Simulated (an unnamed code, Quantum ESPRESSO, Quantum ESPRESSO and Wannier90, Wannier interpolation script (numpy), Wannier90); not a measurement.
**MnSi: anomalous Hall and Nernst conductivities from Wannier functions**

Wanted: a Wannier model of MnSi with spin–orbit coupling, checked against the run, and its Hall response.

Main program and level: Quantum ESPRESSO and Wannier90; PBE, plane waves, spinors with spin–orbit coupling; Wannier interpolation.

The database entry behind the starting cell differs from later determinations by our own check (0.1 to 0.3 % short, probably kX units), so it need not match the best structure at ambient conditions.

### Step 1. Starting point

Symmetry: P2_13, No. 198, cubic system. Conventional cell: a = 4.548 Å, b = 4.548 Å, c = 4.548 Å, α = 90.00°, β = 90.00°, γ = 90.00°. Nearest to Mn lie 7 Si at 2.30 to 2.53 Å. Nearest to Si lie 7 Mn at 2.30 to 2.53 Å. Farther neighbours are not listed.

The cell is taken from the Crystallography Open Database. 

### Step 2. The state with spin–orbit coupling

Without spin–orbit coupling the anomalous Hall conductivity of a collinear magnet vanishes, so the run uses two-component states. It also sets the energy scale for the windows of the Wannier step. With the coupling on, the direction of the moments lowers the symmetry and decides which components may be finite.

Starting order: parallel moments, majority spin along (0.58, 0.58, 0.58).

File scf.in:

```
&control
  calculation = 'scf', prefix = 'w', outdir = './tmp', pseudo_dir = './pseudo'
/
&system
  ibrav = 0, nat = 8, ntyp = 2
  ecutwfc = 72
  occupations = 'smearing', smearing = 'fd', degauss = 0.003675
  nbnd = 139
  noncolin = .true., lspinorb = .true.
  starting_magnetization(1) = 0.350, angle1(1) = 54.7356, angle2(1) = 45.0000
/
&electrons
  conv_thr = 1e-09, mixing_beta = 0.4, mixing_mode = 'plain', electron_maxstep = 100
/
CELL_PARAMETERS angstrom
 4.54800000 0.00000000 0.00000000
 0.00000000 4.54800000 0.00000000
 0.00000000 0.00000000 4.54800000
ATOMIC_SPECIES
 Mn 1.0 Mn.upf
 Si 1.0 Si.upf
ATOMIC_POSITIONS crystal
 Mn 0.13800000 0.13800000 0.13800000
 Mn 0.36200000 0.86200000 0.63800000
 Mn 0.63800000 0.36200000 0.86200000
 Mn 0.86200000 0.63800000 0.36200000
 Si 0.84600000 0.84600000 0.84600000
 Si 0.65400000 0.15400000 0.34600000
 Si 0.34600000 0.65400000 0.15400000
 Si 0.15400000 0.34600000 0.65400000
K_POINTS automatic
 4 4 4 0 0 0
```

Started as:

```
$ OMP_NUM_THREADS=1 mpirun -n 8 pw.x -nk 8 -in scf.in > scf.out
```

Log:

```text
[excerpt: banner, timings and solver notes left out]
Program PWSCF v.7.5 starts
     bravais-lattice index     =            0
     lattice parameter (alat)  =       8.5945  a.u.
     unit-cell volume          =     634.8308 (a.u.)^3
     number of atoms/cell      =            8
     number of atomic types    =            2
     number of electrons       =        76.00
     number of Kohn-Sham states=          139
     kinetic-energy cutoff     =      72.0000  Ry
     charge density cutoff     =     288.0000  Ry
     scf convergence threshold =      1.0E-09
     mixing beta               =       0.4000
     number of iterations used =            8  plain     mixing
     Exchange-correlation= PBE
                           (   1   4   3   4   0   0   0)
     Noncollinear calculation with spin-orbit
     celldm(1)=   8.594474  celldm(2)=   0.000000  celldm(3)=   0.000000
     celldm(4)=   0.000000  celldm(5)=   0.000000  celldm(6)=   0.000000
     crystal axes: (cart. coord. in units of alat)
               a(1) = (   1.000000   0.000000   0.000000 )
               a(2) = (   0.000000   1.000000   0.000000 )
               a(3) = (   0.000000   0.000000   1.000000 )
     reciprocal axes: (cart. coord. in units 2 pi/alat)
               b(1) = (  1.000000  0.000000  0.000000 )
               b(2) = (  0.000000  1.000000  0.000000 )
               b(3) = (  0.000000  0.000000  1.000000 )
     PseudoPot. # 1 for Mn read from file:
     ./pseudo/Mn.upf
     Pseudo is Norm-conserving + core correction, Zval = 15.0
     Generated using ONCVPSP code by D. R. Hamann
     PseudoPot. # 2 for Si read from file:
     ./pseudo/Si.upf
     Pseudo is Norm-conserving + core correction, Zval =  4.0
     Generated using ONCVPSP code by D. R. Hamann
     atomic species   valence    mass     pseudopotential
     Mn               15.00     1.00000     Mn( 1.00)
     Si                4.00     1.00000     Si( 1.00)
      3 Sym. Ops. (no inversion) found
   Cartesian axes
     site n.     atom                  positions (alat units)
         1        Mn     tau(   1) = (   0.1380000   0.1380000   0.1380000  )
         2        Mn     tau(   2) = (   0.3620000   0.8620000   0.6380000  )
         3        Mn     tau(   3) = (   0.6380000   0.3620000   0.8620000  )
         4        Mn     tau(   4) = (   0.8620000   0.6380000   0.3620000  )
         5        Si     tau(   5) = (   0.8460000   0.8460000   0.8460000  )
         6        Si     tau(   6) = (   0.6540000   0.1540000   0.3460000  )
[... cut ...]
    31.5160  31.5226  31.6643
          k = 0.5000-0.2500 0.5000 (  6536 PWs)   bands (ev):
   -63.8949 -63.8946 -63.8865 -63.8861 -62.7623 -62.7623 -62.7535 -62.7535
   -33.3601 -33.3056 -33.3006 -33.2654 -33.0699 -33.0357 -32.9981 -32.9234
   -32.3093 -32.2643 -32.2555 -32.2165 -31.6488 -31.6407 -31.6291 -31.5081
   -31.4404 -31.2880 -31.2525 -31.1916 -31.0912 -31.0750 -31.0238 -30.9755
     6.0468   6.0468   6.0953   6.0953   7.0438   7.0439   7.0477   7.0478
     9.7502   9.7502   9.8394   9.8395  10.8401  10.8402  11.0046  11.0046
    12.6239  12.6242  12.7676  12.7679  13.1978  13.1980  13.2497  13.2502
    13.3262  13.3267  13.5687  13.5689  13.9699  13.9700  14.4008  14.4029
    14.4389  14.4412  14.6700  14.6740  14.7886  14.7936  15.0384  15.0405
    15.4385  15.4397  15.6481  15.6544  15.7345  15.7396  16.1959  16.1984
    16.2705  16.2728  16.7099  16.7101  17.0396  17.0398  17.5396  17.5396
    19.1554  19.1555  19.5165  19.5165  20.2208  20.2209  20.7339  20.7339
    21.5019  21.5020  21.6256  21.6257  22.2873  22.2874  22.4502  22.4505
    22.5041  22.5044  22.7378  22.7378  23.7565  23.7565  23.9937  23.9938
    25.4923  25.4924  25.6887  25.6892  25.7662  25.7668  25.9492  25.9493
    27.1114  27.1114  27.3042  27.3043  27.6537  27.6537  27.7708  27.7708
    29.6225  29.6225  29.8230  29.8230  30.0632  30.0633  30.0898  30.0899
    31.8312  31.8315  31.8795
     the Fermi energy is    15.8442 ev
!    total energy              =    -905.27145096 Ry
     estimated scf accuracy    <          8.3E-10 Ry
     smearing contrib. (-TS)   =      -0.00276499 Ry
     internal energy E=F+TS    =    -905.26868596 Ry
     The total energy is F=E-TS. E is the sum of the following terms:
     one-electron contribution =    -439.74070305 Ry
     hartree contribution      =     263.90055263 Ry
     xc contribution           =    -159.19720118 Ry
     ewald contribution        =    -570.23133436 Ry
     total magnetization       =     2.41     2.41     2.41 Bohr mag/cell
     absolute magnetization    =     4.98 Bohr mag/cell
     convergence has been achieved in  29 iterations
     XML data file, charge density, pseudopotentials, collected wavefunctions
     Called by init_run:
     Called by electrons:
     Called by c_bands:
     Called by *egterg:
     Called by h_psi:
                                        0.00s GPU  (     331 calls)
     General routines
     Parallel routines
=------------------------------------------------------------------------------=
   JOB DONE.
=------------------------------------------------------------------------------=
=------------------------------------------------------------------------------=
   JOB DONE.
=------------------------------------------------------------------------------=
```

Elapsed: 7.4 min, on 8 MPI ranks of Arm Neoverse V1, shared host.

Numbers from this step:

```
Fermi energy           : 15.84 eV
magnetization          : 2.41, 2.41, 2.41 μB
absolute magnetization : 4.98 μB
```

Spin moment in the sphere by atom:

```csv
atom,x (μB),y (μB),z (μB),size
Mn1,0.62,0.62,0.62,1.08
Mn2,0.62,0.62,0.62,1.08
Mn3,0.62,0.62,0.62,1.08
Mn4,0.62,0.62,0.62,1.08
Si5,-0.03,-0.03,-0.03,0.05
Si6,-0.03,-0.03,-0.03,0.05
Si7,-0.03,-0.03,-0.03,0.05
Si8,-0.03,-0.03,-0.03,0.05
```

The largest moment ends at 1.1 μB, far under the largest typed one.

### Step 3. Reference path

A path that lies mostly off the mesh serves as the test of the interpolation.

File bands.in:

```
&control
  calculation = 'bands', prefix = 'w', outdir = './tmp', pseudo_dir = './pseudo', verbosity = 'low'
/
&system
  ibrav = 0, nat = 8, ntyp = 2
  ecutwfc = 72
  occupations = 'smearing', smearing = 'fd', degauss = 0.003675
  nbnd = 139
  noncolin = .true., lspinorb = .true.
  starting_magnetization(1) = 0.350, angle1(1) = 54.7356, angle2(1) = 45.0000
/
&electrons
  conv_thr = 1e-09, mixing_beta = 0.4, mixing_mode = 'plain', electron_maxstep = 100, diago_full_acc = .true.
/
CELL_PARAMETERS angstrom
 4.54800000 0.00000000 0.00000000
 0.00000000 4.54800000 0.00000000
 0.00000000 0.00000000 4.54800000
ATOMIC_SPECIES
 Mn 1.0 Mn.upf
 Si 1.0 Si.upf
ATOMIC_POSITIONS crystal
 Mn 0.13800000 0.13800000 0.13800000
 Mn 0.36200000 0.86200000 0.63800000
 Mn 0.63800000 0.36200000 0.86200000
 Mn 0.86200000 0.63800000 0.36200000
 Si 0.84600000 0.84600000 0.84600000
 Si 0.65400000 0.15400000 0.34600000
 Si 0.34600000 0.65400000 0.15400000
 Si 0.15400000 0.34600000 0.65400000
K_POINTS crystal_b
6
 0.00000000 0.00000000 0.00000000 10
 0.00000000 0.50000000 0.00000000 10
 0.50000000 0.50000000 0.00000000 10
 0.00000000 0.00000000 0.00000000 10
 0.50000000 0.50000000 0.50000000 10
 0.00000000 0.50000000 0.00000000 10
```

Started as:

```
$ OMP_NUM_THREADS=1 mpirun -n 8 pw.x -nk 8 -in bands.in > bands.out
```

Log:

```text
[excerpt: banner, timings and solver notes left out]
[banner, memory and clock lines left out]
     bravais-lattice index     =            0
     lattice parameter (alat)  =       8.5945  a.u.
     unit-cell volume          =     634.8308 (a.u.)^3
     number of atoms/cell      =            8
     number of atomic types    =            2
     number of electrons       =        76.00
     number of Kohn-Sham states=          139
     kinetic-energy cutoff     =      72.0000  Ry
     charge density cutoff     =     288.0000  Ry
     Exchange-correlation= PBE
[...]
18.1532  18.1608  18.6781  18.7006  20.4310  20.4411  20.5112  20.5140
    20.7269  20.7303  21.0351  21.0388  21.0452  21.0475  21.3443  21.3471
    21.6475  21.6595  21.9076  21.9183  22.5264  22.5268  22.7630  22.7631
    24.7735  24.7740  24.8326  24.8332  26.9770  26.9774  27.0819  27.0827
    27.2223  27.2254  27.3346  27.3386  29.4247  29.4336  29.4657  29.4739
    30.5236  30.5260  30.5941  30.5963  31.3520  31.3572  31.3720  31.3782
    32.1951  32.1984  32.2083
     XML data file, pseudopotentials, collected wavefunctions
                                        0.00s GPU  (     314 calls)
                                        0.00s GPU  (     314 calls)
```

Elapsed: 5.9 min, on 8 MPI ranks.

### Step 4. Non-self-consistent run

This interface needs every point of a uniform mesh, without symmetry, and many empty states for the outer window.

File nscf.in:

```
&control
  calculation = 'nscf', prefix = 'w', outdir = './tmp', pseudo_dir = './pseudo', verbosity = 'low'
/
&system
  ibrav = 0, nat = 8, ntyp = 2
  ecutwfc = 72
  occupations = 'smearing', smearing = 'fd', degauss = 0.003675
  nbnd = 242
  noncolin = .true., lspinorb = .true.
  starting_magnetization(1) = 0.350, angle1(1) = 54.7356, angle2(1) = 45.0000
  nosym = .true., noinv = .true.
/
&electrons
  conv_thr = 1e-09, mixing_beta = 0.4, mixing_mode = 'plain', electron_maxstep = 100, diago_full_acc = .true.
/
CELL_PARAMETERS angstrom
 4.54800000 0.00000000 0.00000000
 0.00000000 4.54800000 0.00000000
 0.00000000 0.00000000 4.54800000
ATOMIC_SPECIES
 Mn 1.0 Mn.upf
 Si 1.0 Si.upf
ATOMIC_POSITIONS crystal
 Mn 0.13800000 0.13800000 0.13800000
 Mn 0.36200000 0.86200000 0.63800000
 Mn 0.63800000 0.36200000 0.86200000
 Mn 0.86200000 0.63800000 0.36200000
 Si 0.84600000 0.84600000 0.84600000
 Si 0.65400000 0.15400000 0.34600000
 Si 0.34600000 0.65400000 0.15400000
 Si 0.15400000 0.34600000 0.65400000
K_POINTS crystal
27
 0.0000000000 0.0000000000 0.0000000000 0.03703704
 0.0000000000 0.0000000000 0.3333333333 0.03703704
 0.0000000000 0.0000000000 0.6666666667 0.03703704
 ... (the rest of the uniform mesh)
```

Started as:

```
$ OMP_NUM_THREADS=1 mpirun -n 8 pw.x -nk 8 -in nscf.in > nscf.out
```

Log:

```text
[excerpt: banner, timings and solver notes left out]
[banner, memory and clock lines left out]
     bravais-lattice index     =            0
     lattice parameter (alat)  =       8.5945  a.u.
     unit-cell volume          =     634.8308 (a.u.)^3
     number of atoms/cell      =            8
     number of atomic types    =            2
     number of electrons       =        76.00
     number of Kohn-Sham states=          242
     kinetic-energy cutoff     =      72.0000  Ry
     charge density cutoff     =     288.0000  Ry
[...]
49.3226  49.3317  50.2632  50.4035  50.5908  50.7119  50.8784  50.9755
    51.3849  51.5422  51.5464  51.6212  52.4827  52.5119  52.5198  52.5929
    52.9352  53.0055  53.5724  53.6763  53.8331  53.9180  54.1165  54.2121
    54.2503  54.3950  54.7163  54.7761  54.9629  55.0567  55.5251  55.6695
    55.7084  55.8446
     the Fermi energy is    15.8064 ev
     (compare with:    15.8442 eV, computed in scf)
     XML data file, pseudopotentials, collected wavefunctions
                                        0.00s GPU  (     159 calls)
                                        0.00s GPU  (     159 calls)
```

Run time: 6.4 min. Hardware: 8 MPI ranks.

### Step 5. The interface to Wannier90

Overlaps between neighbouring points give spreads and the position operator; the spin matrices serve the spin current.

File pw2wan.in:

```
&inputpp
  outdir = './tmp', prefix = 'w', seedname = 'w'
  write_mmn = .true., write_amn = .true., write_spn = .true., spn_formatted = .true.
/
```

Started as:

```
$ OMP_NUM_THREADS=1 mpirun -n 8 pw2wannier90.x -in pw2wan.in > pw2wannier90.out
```

Log:

```text
[excerpt: banner, timings and solver notes left out]
[banner, memory and clock lines left out]
     Reading nscf_save data
     ./tmp/w.save/
     IMPORTANT: XC functional enforced from input :
     Exchange-correlation= PBE
                           (   1   4   3   4   0   0   0)
     Any further DFT definition will be discarded
     Please, verify this is what you really want
     Reading collected, re-writing distributed wavefunctions
      Spin CASE ( non-collinear )
  Wannier mode is: standalone
  -----------------
  *** Reading nnkp
  -----------------
[...]
0.138000    0.138000    0.138000  1  1  1    1.000000
[... cut ...]
  *** Compute  A projections
  Number of local k points =       27
  AMN calculated
  ---------------
  *** Compute  M
  ---------------
  Number of local k points =       27
  MMN calculated
  ------------------
  *** Compute  Spin
  ------------------
  Number of local k points =       27
  SPIN calculated
  *** Orbital terms are not computed
  *** SHC terms are not computed
  ----------------
  *** Write bands
  ----------------
  *** Plot info is not printed
  *** Parity info is not printed
  ------------
  *** Stop pp
  ------------
     Internal routines:
     Internal routines:
```

Run time: 50 s. Hardware: 8 MPI ranks.

### Step 6. Wannier90

The subspace is chosen for smoothness across the zone with the frozen states kept; with no localisation steps the functions are the projections of the trial orbitals on that subspace.

File w.win:

```
num_wann = 104
num_bands = 210
exclude_bands = 1-32
dis_win_max = 55.01
dis_froz_max = 17.84
dis_num_iter = 100
dis_conv_tol = 1e-7
dis_mix_ratio = 0.8
num_iter = 0
conv_tol = 1e-6
conv_window = 4
num_print_cycles = 50
guiding_centres = true
spinors = true
spn_formatted = true
write_u_matrices = true
begin projections
f=0.138000,0.138000,0.138000:s;p;d
f=0.362000,0.862000,0.638000:s;p;d
f=0.638000,0.362000,0.862000:s;p;d
f=0.862000,0.638000,0.362000:s;p;d
f=0.846000,0.846000,0.846000:s;p
f=0.654000,0.154000,0.346000:s;p
f=0.346000,0.654000,0.154000:s;p
f=0.154000,0.346000,0.654000:s;p
end projections
begin unit_cell_cart
ang
 4.54800000 0.00000000 0.00000000
 0.00000000 4.54800000 0.00000000
 0.00000000 0.00000000 4.54800000
end unit_cell_cart
begin atoms_frac
Mn 0.13800000 0.13800000 0.13800000
Mn 0.36200000 0.86200000 0.63800000
Mn 0.63800000 0.36200000 0.86200000
Mn 0.86200000 0.63800000 0.36200000
Si 0.84600000 0.84600000 0.84600000
Si 0.65400000 0.15400000 0.34600000
Si 0.34600000 0.65400000 0.15400000
Si 0.15400000 0.34600000 0.65400000
end atoms_frac
mp_grid = 3 3 3
begin kpoints
 0.0000000000 0.0000000000 0.0000000000
 0.0000000000 0.0000000000 0.3333333333
 0.0000000000 0.0000000000 0.6666666667
 ... (the rest of the uniform mesh)
end kpoints
```

Started as:

```
$ OMP_NUM_THREADS=1 mpirun -n 8 wannier90.x w > wannier90.out
```

Log:

```text
[excerpt: banners, tables of k-points and intermediate centres left out]
                                    SYSTEM
                                    ------
                              Lattice Vectors (Ang)
                    a_1     4.548000   0.000000   0.000000
                    a_2     0.000000   4.548000   0.000000
                    a_3     0.000000   0.000000   4.548000
                   Unit Cell Volume:      94.07221  (Ang^3)
                        Reciprocal-Space Vectors (Ang^-1)
                    b_1     1.381527   0.000000   0.000000
                    b_2     0.000000   1.381527   0.000000
                    b_3     0.000000   0.000000   1.381527
 *----------------------------------------------------------------------------*
 |   Site       Fractional Coordinate          Cartesian Coordinate (Ang)     |
 +----------------------------------------------------------------------------+
 | mn   1   0.13800   0.13800   0.13800   |    0.62762   0.62762   0.62762    |
 | mn   2   0.36200   0.86200   0.63800   |    1.64638   3.92038   2.90162    |
 | mn   3   0.63800   0.36200   0.86200   |    2.90162   1.64638   3.92038    |
 | mn   4   0.86200   0.63800   0.36200   |    3.92038   2.90162   1.64638    |
 | si   1   0.84600   0.84600   0.84600   |    3.84761   3.84761   3.84761    |
[... cut ...]
  WF centre and spread   86  (  2.907012,  0.881705,  1.665280 )     1.22396895
  WF centre and spread   87  (  2.879863,  0.635763,  1.394241 )     1.23735774
  WF centre and spread   88  (  2.879381,  0.631740,  1.392778 )     1.22378613
  WF centre and spread   89  (  1.574914,  2.973094,  0.699127 )     1.23615716
  WF centre and spread   90  (  1.575001,  2.972955,  0.699122 )     1.20954245
  WF centre and spread   91  (  1.394485,  2.879837,  0.635590 )     1.23744478
  WF centre and spread   92  (  1.392534,  2.879407,  0.631914 )     1.22369943
  WF centre and spread   93  (  1.637779,  3.154231,  0.607101 )     1.23731597
  WF centre and spread   94  (  1.640463,  3.157183,  0.610023 )     1.22318405
  WF centre and spread   95  (  1.667280,  2.909921,  0.879635 )     1.23768378
  WF centre and spread   96  (  1.665133,  2.906964,  0.881706 )     1.22362581
  WF centre and spread   97  (  0.699133,  1.574899,  2.973045 )     1.23617163
  WF centre and spread   98  (  0.699116,  1.575016,  2.973004 )     1.20952801
  WF centre and spread   99  (  0.879859,  1.667482,  2.909835 )     1.23732903
  WF centre and spread  100  (  0.881482,  1.664931,  2.907050 )     1.22398104
  WF centre and spread  101  (  0.635586,  1.394251,  2.879695 )     1.23740773
  WF centre and spread  102  (  0.631917,  1.392768,  2.879549 )     1.22373741
  WF centre and spread  103  (  0.607217,  1.637798,  3.154096 )     1.23713726
  WF centre and spread  104  (  0.609907,  1.640444,  3.157317 )     1.22336279
  Sum of centres and spreads (236.502005,236.502009,236.502011 )   131.00446474
         Spreads (Ang^2)       Omega I      =    69.560289131
        ================       Omega D      =     0.010650365
                               Omega OD     =    61.433525664
    Final Spread (Ang^2)       Omega Total  =   131.004465160
 Writing checkpoint file w.chk... done
 *---------------------------------------------------------------------------*
 |                               PLOTTING                                    |
 *---------------------------------------------------------------------------*
 *===========================================================================*
 *===========================================================================*
 All done: wannier90 exiting
```

Wannier90's subspace iteration was stopped at its cap, which is common practice; the check of the interpolation is the first test of the model.

Read from the output:

| Item | Value |
| --- | --- |
| gauge-invariant spread | 69.56 Å² |
| diagonal spread | 0.01065 Å² |
| off-diagonal spread | 61.43 Å² |
| total spread | 131.0 Å² |

(Part 1 of 3 ends here.)

[Logs and program files are shortened in this print: banners, set-up blocks, solver, clock and traceback lines can be left out without a mark of their own.]

[Logs are printed without paths, hosts, clocks, repeated set-up lines and the standing remarks that a program may print on its own settings, such as how far it seeks lower states.]

[Hosts, paths, dates, database ids (printed as entryN), source tags and the programs' standing remarks are cut or masked in the printed files.]

[Where a cell is said to come from a database of computed structures, the database is the Materials Project.]

[Lattice constants of own cells that a recipe calls measured were typed without a cited source.]
